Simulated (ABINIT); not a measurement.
Two runs on CsPbCl3 (Pm-3m).

```xyz
5
Lattice="5.6050 0.0000 0.0000 0.0000 5.6050 0.0000 0.0000 0.0000 5.6050" Properties=species:S:1:pos:R:3 pbc="T T T"
Cs    0.0000    0.0000    0.0000
Pb    2.8025    2.8025    2.8025
Cl    2.8025    2.8025    0.0000
Cl    0.0000    2.8025    2.8025
Cl    2.8025    0.0000    2.8025
```

The cell and positions come from the Crystallography Open Database and are kept as given unless a step says otherwise. Spin-orbit coupling is left out unless a run names it.

The first (ABINIT, G0W0 on PBEsol, norm-conserving files, 2×2×2 mesh, 142 bands, screening to 106.1 eV, Godby-Needs plasmon pole) moved the gap on the mesh from 1.80 eV to 3.18 eV.

**Question.** What gap does the second give (ABINIT, evGW on PBEsol, norm-conserving files, 2×2×2 mesh, 142 bands, screening to 106.1 eV, Godby-Needs plasmon pole, carried to self-consistency)?

3.81 eV, that is +0.63 eV from the first. Updating W too weakens the screening and widens the gap further.

The 2×2×2 mesh is coarse for this cell, which bears on the long-range parts of exchange and screening.

Where an edge is built on 6p states of lead, bismuth or thallium, scalar-relativistic gaps usually stand too wide, by a few tenths to over one eV.

Measured cost of this study's runs, whether or not they are used above (ABINIT, PBEsol, CsPbCl3, 5 atoms, cutoff 32 Ha), all on 8 MPI ranks of Arm Neoverse V2, shared host:

| run | k-mesh | bands | screening cutoff | frequencies | runs | wall time |
| --- | --- | --- | --- | --- | --- | --- |
| SCF | 4×4×4 | – | – | – | 1 | 35 s |
| states at fixed density | 2×2×2 | 156 | – | – | 1 | 61 s |
| screening | 2×2×2 | 142 | 3.9 Ha | plasmon pole | 1 | 29 s |
| G0W0 self-energy | 2×2×2 | 142 | 3.9 Ha | plasmon pole | 1 | 13 s |
| screening, one cycle | 2×2×2 | 142 | 3.9 Ha | plasmon pole | 6 | 11 to 19 s each |
| evGW self-energy, one cycle | 2×2×2 | 142 | 3.9 Ha | plasmon pole | 3 | 2.7 min each |

Each time is that of one step. Some steps read the files of earlier runs, which need not all be listed here.

[Paths, hosts, dates, memory and timing lines, banners, echoed tables and standing remarks are left out of the program output.]

[Logs are printed without paths, hosts, clocks, repeated set-up lines and the standing remarks that a program may print on its own settings, such as how far it seeks lower states.]

[Runs of the session that timed out or met a known fault of the program may be left out.]

[Hosts, paths, dates, database ids (printed as entryN), source tags and the programs' standing remarks are cut or masked in the printed files.]

[G0W0 gaps are taken among the corrected bands and points alone; a level outside them can change the order at an edge.]

[Where the unnamed code stands beside ABINIT at settings called matched, ABINIT's density can come from a denser mesh and the files from another edition; pairs whose starting gaps differed by over 0.03 eV were left out, so agreement reads better than it is.]
